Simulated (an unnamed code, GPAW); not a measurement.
# Accuracy in the optics of Ga2SO (model structure)

Aim: to see which settings the spectrum of Ga2SO (model structure) depends on. The cell was made here by substitution or stacking, whether or not such a phase is known. The cell is first relaxed with the unnamed code.

Main program and level: GPAW 26.7.0; DFT, RPBE, plane-wave PAW (GPAW data sets), scalar-relativistic, RPA, optical limit.

## 1. Set-up

The cell holds 4 atoms: 2 Ga, 1 S and 1 O. Cell: a = 3.325 Å, b = 3.325 Å, c = 32.229 Å, α = 90.0°, β = 90.0°, γ = 60.0°. The S of the upper face replaced by O in a single layer of GaS. Vacuum lies along c. The height across the vacuum is the one that the program set for its solve, not the one typed.

## 2. Relaxation

Spectra hang on bond lengths, so the cell is first brought to its minimum.

This step: DFT, RPBE, plane-wave PAW, default files, scalar-relativistic, relaxation (unnamed code).

input.yaml

```yaml
crystal:
  lattice:
    - [3.325040606, -2.9e-09, 0.0]
    - [1.6625203055, 2.879569632, 0.0]
    - [0.0, 0.0, 20.56739631]
  atoms:
    - { symbol: Ga, position: [0.6666666667, 0.6666666667, 0.55464821] }
    - { symbol: Ga, position: [0.6666666667, 0.6666666667, 0.44535179] }
    - { symbol: S, position: [0.3333333333, 0.3333333333, 0.39754954] }
    - { symbol: O, position: [0.0, 0.0, 0.60245046] }
  periodic: [true, true, false]
kpoints:
  mp_grid: { grid: [8, 8, 1] }
scf:
  occupations: { method: fermi_dirac, width: 0.05 }
hamiltonian:
  xc: rpbe
output:
  forces: true
  stress: true
relax:
  f_tol: 0.02
  max_steps: 50
  cell: {}
```

The run is started by

```console
dft run input.yaml --threads 1 --pin off --max-ram 4096MiB --backend cpu --events-out ev --progress --plain --runs-dir out
```

Numbers of over 12 decimals in the logs are rounded to 6 here.

The log of the run:

```text
[...]
cell:  # Å, volume = 325.4181 Å³
    - [3.414563, -2.9712760379714324e-9, 0]
    - [1.707282, 2.957098, 0]
    - [0, 0, 32.228557]
  atoms:
    - { symbol: Ga, position: [0.666667, 0.666667, 0.362883] }
    - { symbol: Ga, position: [0.666667, 0.666667, 0.285071] }
    - { symbol: S, position: [0.333333, 0.333333, 0.247917] }
    - { symbol: O, position: [-9.33464453714557e-18, 0, 0.380475] }
[key lines of the parts left out:]
SCF converged after 8 iterations
Free energy (F): -9053.224658 eV
Fermi energy:    -5.330836 eV
P = ½ c Tr σ = 0.0087 N/m
```

It took 48 s on 1 thread of Arm Neoverse V2, shared host; peak memory 0.46 GiB.

With the open boundary the program solves in a cell lengthened to 32.2 Å along the normal; volumes below are of that cell.

The steps of the relaxation:

| step | energy less that of the first step (eV) | largest force component (eV/Å) | volume (Å³) |
| --- | --- | --- | --- |
| 1 | 0.0000 | 5.2702 | 308.58 |
| 2 | -1.1539 | 1.2504 | 319.13 |
| 3 | -1.2418 | 0.3040 | 320.54 |
| 4 | -1.2496 | 0.0481 | 323.50 |
| 5 | -1.2498 | 0.0017 | 324.60 |
| 6 | -1.2498 | 0.0023 | 324.88 |
| 7* | -1.2555 | 0.0024 | 324.88 |
| 8 | -1.2554 | 0.0006 | 325.42 |
| 9* | -1.2555 | 0.0006 | 325.42 |

Relaxation steps marked * repeat the geometry before them on a plane-wave basis chosen anew for their cell, so energy and pressure can jump there.

Forces are held to the 6 operations that the run works with; a distortion that breaks them can't arise in this run.

```csv
cell as run,before,after,change
a (Å),3.325,3.415,+2.7 %
b (Å),3.325,3.415,+2.7 %
```

The atoms that moved most (Å, along periodic axes as changes of fractional coordinates times the final cell, across vacuum about the mean position):

| atom | dx | dy | dz | length |
| --- | --- | --- | --- | --- |
| Ga1 | 0.000 | 0.000 | 0.288 | 0.288 |
| S3 | 0.000 | 0.000 | -0.187 | 0.187 |
| O4 | 0.000 | 0.000 | -0.129 | 0.129 |
| Ga2 | 0.000 | 0.000 | 0.028 | 0.028 |

The relaxed structure:

```xyz
4
Lattice="3.4146 0.0000 0.0000 1.7073 2.9571 0.0000 0.0000 0.0000 32.2286" Properties=species:S:1:pos:R:3
Ga    3.4146    1.9714   11.6952
Ga    3.4146    1.9714    9.1874
S     1.7073    0.9857    7.9900
O     0.0000    0.0000   12.2622
```

The relaxation ends with a largest force component of 5.9e-4 eV/Å.

## 3. Ground state

The self-consistent density comes first; it also tells whether there is a gap, which decides the occupations and the need for a Drude term.

This step: DFT, RPBE, plane-wave PAW (GPAW data sets), scalar-relativistic, ground state (GPAW 26.7.0).

The cell differs from the one that the last finished run ended in (c 32.229 → 20.567 Å).

gs.py

```python
from ase import Atoms
from ase.dft.bandgap import bandgap
from gpaw import GPAW, PW, FermiDirac

atoms = Atoms(['Ga', 'Ga', 'S', 'O'],
              cell=[[3.414563072122, -0.000000002972, 0.000000000000],
                    [1.707281538635, 2.957098361795, 0.000000000000],
                    [0.000000000000, 0.000000000000, 20.567396310000]],
              scaled_positions=[[0.666666666667, 0.666666666667, 0.576290525600],
                                [0.666666666667, 0.666666666667, 0.454360943700],
                                [0.333333333333, 0.333333333333, 0.396142378800],
                                [1.000000000000, 1.000000000000, 0.603857621200]],
              pbc=[True, True, False])
atoms.calc = GPAW(mode=PW(450), xc='RPBE', kpts={'size': (8, 8, 1), 'gamma': True},
                  occupations=FermiDirac(0.05), maxiter=150, txt='gs.txt')
print('energy (eV)', atoms.get_potential_energy())
print('Fermi level (eV)', atoms.calc.get_fermi_level())
print('valence electrons', atoms.calc.get_number_of_electrons())
print('gap (eV)', bandgap(atoms.calc, output=None)[0])
print('direct gap (eV)', bandgap(atoms.calc, direct=True, output=None)[0])
atoms.calc.write('gs.gpw')
```

The run is started by

```console
OMP_NUM_THREADS=1 python gs.py
```

The log of the run:

```text
__  _  _
 | _ |_)|_||  |
 |__||  | ||/\| - 26.7.0

Versions:
  Python: 3.12.14
  ASE:    3.29.0
  Numpy:  2.5.5
  Scipy:  1.18.1
  Libxc:  7.0.0

Input parameters:
  mode=PW(ecut=450.000000),
  kpts=MonkhorstPack(size=(8, 8, 1), gamma=True),
  maxiter=150,
  occupations=Occupations(name='fermi-dirac', width=0.05, fixmagmom=False),
  xc=XC(name='RPBE')

Diagonalizing LCAO Hamiltonian
Converting LCAO to pw mode

[...]
|          2 |        -8.702 |     2.000 |
[...]
|         13 |         3.762 |     0.000 |
|         14 |         4.173 |     0.000 |

Gap: 1.518 eV
Transition (v -> c):
  (s=0, k=0, n=8, [0.00, 0.00, 0.00]) -> (s=0, k=0, n=9, [0.00, 0.00, 0.00])
No difference between direct/indirect transitions
vacuum-level: 3.454  # V

--- standard output ---
energy (eV) -16.620607
Fermi level (eV) -1.910474
valence electrons 18.0
gap (eV) 1.518131
direct gap (eV) 1.518131
[key lines of the parts left out:]
Converged in 11 steps
Free energy:     -16.620607
dipole moment: (-12.337619, -7.123128, 0.021709)  # |e|*Ang
```

This step gave:

- energy: -16.62 eV
- Fermi energy: -1.910 eV
- gap on the k-mesh: 1.518 eV
- direct gap on the mesh: 1.518 eV
- electrons: 18

There is a gap, 1.52 eV on this mesh (points off the mesh can give less), so no carriers' term is needed.

## 4. Bands for the response

The response needs many more empty bands than the density does.

This step: DFT, RPBE, plane-wave PAW (GPAW data sets), scalar-relativistic, bands at fixed density (GPAW 26.7.0).

nscf.py

```python
from ase.dft.bandgap import bandgap
from gpaw import GPAW, FermiDirac

calc = GPAW('gs.gpw').fixed_density(kpts={'size': (24, 24, 1), 'gamma': True}, nbands=55, convergence={'bands': 49},
                                    occupations=FermiDirac(0.001), txt='nscf.txt')
print('gap (eV)', bandgap(calc, output=None)[0])
print('direct gap (eV)', bandgap(calc, direct=True, output=None)[0])
print('top band over the Fermi level (eV)', min(calc.get_eigenvalues(kpt=k)[48] for k in range(len(calc.get_ibz_k_points()))) - calc.get_fermi_level())
calc.write('full.gpw', mode='all')
```

The run is started by

```console
OMP_NUM_THREADS=1 python nscf.py
```

The log of the run:

```text
Diagonalizing LCAO Hamiltonian
Converting LCAO to pw mode
convergence criteria:
- Maximum integral of absolute [eigenst]ate change: 4e-08 eV^2 / valence electron
maximum number of iterations: 150

SCF iterations
|iter     |      energy | eigst |  dens |
|iter:   1||             | +3.64 |       |
|iter:   2||             | +2.25 |       |
|iter:   3||             | +1.25 |       |
[...]
|iter:  15||             | -6.81 |       |
|iter:  16||             | -7.17 |       |
|iter:  17||             | -7.51c|       |
SCF steps: 17
  __  _  _
 | _ |_)|_||  |
 |__||  | ||/\| - 26.7.0

Versions:
  Python: 3.12.14
  ASE:    3.29.0
  Numpy:  2.5.5
  Scipy:  1.18.1
  Libxc:  7.0.0

Input parameters:
  mode=PW(ecut=450.000000),
  convergence={'bands': 49},
  gpts=array([ 18,  18, 105]),
  kpts=MonkhorstPack(size=(24, 24, 1), gamma=True),
  maxiter=150,
  nbands=55,
  occupations=Occupations(name='fermi-dirac', width=0.001, fixmagmom=False),
  parallel={},
  xc=XC(name='RPBE')

--- standard output ---
gap (eV) 1.518131
direct gap (eV) 1.518131
top band over the Fermi level (eV) 19.319212
```

## 5. Dielectric function, RPA

Transitions between filled and empty bands, summed over the zone, give the optical response, so mesh, band count and broadening shape it.

The induced potential is part of this response.

This step: DFT, RPBE, plane-wave PAW (GPAW data sets), scalar-relativistic, RPA, optical limit (GPAW 26.7.0).

df.py

```python
from gpaw.response.df import DielectricFunction

df = DielectricFunction('full.gpw', frequencies={'type': 'nonlinear', 'domega0': 0.03, 'omega2': 8},
                        ecut=50,
                        eta=0.05,
                        nbands=49,
                        truncation='2D',
                        txt='df.txt')
for direction in ['x', 'z']:
    df.get_polarizability(xc='RPA', direction=direction, filename=f'df_{direction}.csv')
```

The run is started by

```console
OMP_NUM_THREADS=1 python df.py
```

The log of the run:

```text
Using integrator: PointIntegrator
NonLinearFrequencyDescriptor(from 0.000 to 40.815 eV, 438 points)
Nonperiodic BCs:  [False False  True]
Using integrator: PointIntegrator
NonLinearFrequencyDescriptor(from 0.000 to 40.815 eV, 438 points)
Nonperiodic BCs:  [False False  True]

Calculating chi0 body with:
    Ground state adapter containing:
    Number of spins: 1
    Number of kpoints: 576
    Number of irreducible kpoints: 61
    Number of completely occupied states: 9
    Number of partially occupied states: 9

    Linear response parametrization:
    q_c: [0.0, 0.0, 0.0]
[...]
Calculating chi0 optical extensions with:
    Ground state adapter containing:
    Number of spins: 1
    Number of kpoints: 576
    Number of irreducible kpoints: 61
    Number of completely occupied states: 9
    Number of partially occupied states: 9

    Linear response parametrization:
    Number of frequency points: 438
    Planewave cutoff: 50.0
    Number of bands: 49
    Number of planewaves: 137
    Broadening (eta): 0.05
Integrating chi0 head and wings.

Symmetries of q_c:
    Direct symmetries (Uq -> q): 6
    Indirect symmetries (TUq -> q): 6
In total 12 allowed symmetries.

61 groups of equivalent kpoints. 89.409722% reduction.

Integral kind: spectral function wings
```

Numbers from this step:

| Quantity | Value |
| --- | --- |
| static polarisability along x | 2.957 Å |

The absorbance of the free sheet, E ∥ x has structure finer than the step of the table below, so its rows give means over 0.5 eV, whole bins alone (the curve runs from 0 to 19.2 eV). Peaks (eV: height): 4.33: 11.4, 5.51: 17.4, 6.07: 22.7.

Sum at mesh points, not converged in k; values under the direct gap are tails of Lorentzian lines. Table of absorbance of the free sheet, E ∥ x by photon energy; means over each step:

```csv
photon energy (eV),"absorbance of the free sheet, E ∥ x (%)"
0.5,0.00297
1.0,0.0158
1.5,0.258
2.0,0.499
2.5,1.81
3.0,2.63
3.5,4.09
4.0,6.33
4.5,7.75
5.0,8.53
5.5,14.4
6.0,18.9
6.5,15.9
7.0,14.2
7.5,14.5
8.0,10.6
8.5,9.16
9.0,8.70
9.5,7.90
10.0,7.24
10.5,7.34
11.0,6.74
11.5,6.46
12.0,6.84
12.5,5.78
13.0,6.48
13.5,5.33
14.0,4.54
14.5,3.66
15.0,4.25
15.5,3.59
16.0,3.47
16.5,3.02
17.0,2.95
17.5,2.88
18.0,2.56
18.5,2.67
```

## 6. Scissors of 1.5 eV

The gap is opened by hand; the transitions move up and the static response falls.

df.py: that of step 5 with these lines changed.

```diff
@@ -7,4 +7,5 @@
                         truncation='2D',
+                        eshift=1.5,
                         txt='df.txt')
-for direction in ['x', 'z']:
+for direction in ['x']:
     df.get_polarizability(xc='RPA', direction=direction, filename=f'df_{direction}.csv')
```

The run is started by

```console
OMP_NUM_THREADS=1 python df.py
```

The log of the run:

```text
Using integrator: PointIntegrator
NonLinearFrequencyDescriptor(from 0.000 to 40.815 eV, 438 points)
Nonperiodic BCs:  [False False  True]
Using integrator: PointIntegrator
NonLinearFrequencyDescriptor(from 0.000 to 40.815 eV, 438 points)
Nonperiodic BCs:  [False False  True]

Calculating chi0 body with:
    Ground state adapter containing:
    Number of spins: 1
    Number of kpoints: 576
    Number of irreducible kpoints: 61
    Number of completely occupied states: 9
    Number of partially occupied states: 9

    Linear response parametrization:
    q_c: [0.0, 0.0, 0.0]
[...]
Calculating chi0 optical extensions with:
    Ground state adapter containing:
    Number of spins: 1
    Number of kpoints: 576
    Number of irreducible kpoints: 61
    Number of completely occupied states: 9
    Number of partially occupied states: 9

    Linear response parametrization:
    Number of frequency points: 438
    Planewave cutoff: 50.0
    Number of bands: 49
    Number of planewaves: 137
    Broadening (eta): 0.05
Integrating chi0 head and wings.

Symmetries of q_c:
    Direct symmetries (Uq -> q): 6
    Indirect symmetries (TUq -> q): 6
In total 12 allowed symmetries.

61 groups of equivalent kpoints. 89.409722% reduction.

Integral kind: spectral function wings
```

This step gave:

```
static polarisability along x : 2.313 Å
```

The absorbance of the free sheet has structure finer than the step of the table below, so its rows give means over 0.5 eV, whole bins alone (the curve runs from 0 to 19.2 eV). Peaks (eV: height): base run 4.33: 11.4, 5.51: 17.4, 6.07: 22.7; scissors of 1.5 eV 5.82: 14.8, 7.04: 21.0, 7.61: 26.4.

The runs together. Absorbance of the free sheet against photon energy; means over each step:

```
photon energy (eV)  base run (%)  scissors of 1.5 eV (%)
               0.5       0.00297                  9.5e-4
               1.0        0.0158                 0.00380
               1.5         0.258                 0.00944
               2.0         0.499                  0.0202
               2.5          1.81                  0.0474
               3.0          2.63                   0.506
               3.5          4.09                   0.878
               4.0          6.33                    2.87
               4.5          7.75                    3.89
               5.0          8.53                    5.78
               5.5          14.4                    8.50
               6.0          18.9                    10.1
               6.5          15.9                    10.8
               7.0          14.2                    17.6
               7.5          14.5                    22.4
               8.0          10.6                    18.9
               8.5          9.16                    16.7
               9.0          8.70                    17.0
               9.5          7.90                    12.5
              10.0          7.24                    10.7
              10.5          7.34                    10.1
              11.0          6.74                    9.12
              11.5          6.46                    8.35
              12.0          6.84                    8.40
              12.5          5.78                    7.69
              13.0          6.48                    7.36
              13.5          5.33                    7.70
              14.0          4.54                    6.55
              14.5          3.66                    7.27
              15.0          4.25                    6.01
              15.5          3.59                    5.08
              16.0          3.47                    4.10
              16.5          3.02                    4.73
              17.0          2.95                    4.01
              17.5          2.88                    3.87
              18.0          2.56                    3.35
              18.5          2.67                    3.27
```

The static polarisability goes from 2.96 to 2.31 Å.

## 7. Broadening, 0.02 eV

The broadening is typed; it stands in for lifetimes and for the finite mesh, and it sets peak heights.

df.py: that of step 6 with these lines changed.

```diff
@@ -4,6 +4,5 @@
                         ecut=50,
-                        eta=0.05,
+                        eta=0.02,
                         nbands=49,
                         truncation='2D',
-                        eshift=1.5,
                         txt='df.txt')
```

The run is started by

```console
OMP_NUM_THREADS=1 python df.py
```

The log of the run:

```text
Using integrator: PointIntegrator
NonLinearFrequencyDescriptor(from 0.000 to 40.815 eV, 438 points)
Nonperiodic BCs:  [False False  True]
Using integrator: PointIntegrator
NonLinearFrequencyDescriptor(from 0.000 to 40.815 eV, 438 points)
Nonperiodic BCs:  [False False  True]

Calculating chi0 body with:
    Ground state adapter containing:
    Number of spins: 1
    Number of kpoints: 576
    Number of irreducible kpoints: 61
    Number of completely occupied states: 9
    Number of partially occupied states: 9

    Linear response parametrization:
    q_c: [0.0, 0.0, 0.0]
[...]
Calculating chi0 optical extensions with:
    Ground state adapter containing:
    Number of spins: 1
    Number of kpoints: 576
    Number of irreducible kpoints: 61
    Number of completely occupied states: 9
    Number of partially occupied states: 9

    Linear response parametrization:
    Number of frequency points: 438
    Planewave cutoff: 50.0
    Number of bands: 49
    Number of planewaves: 137
    Broadening (eta): 0.02
Integrating chi0 head and wings.

Symmetries of q_c:
    Direct symmetries (Uq -> q): 6
    Indirect symmetries (TUq -> q): 6
In total 12 allowed symmetries.

61 groups of equivalent kpoints. 89.409722% reduction.

Integral kind: spectral function wings
```

Numbers from this step:

```
static polarisability along x : 2.957 Å
```

[end of part 1 of 2]

[Machine, clock and banner lines and Python warnings are left out of the logs.]

[Logs are printed without paths, hosts, clocks, repeated set-up lines and the standing remarks that a program may print on its own settings, such as how far it seeks lower states.]

[Hosts, paths, dates, database ids (printed as entryN), source tags and the programs' standing remarks are cut or masked in the printed files.]
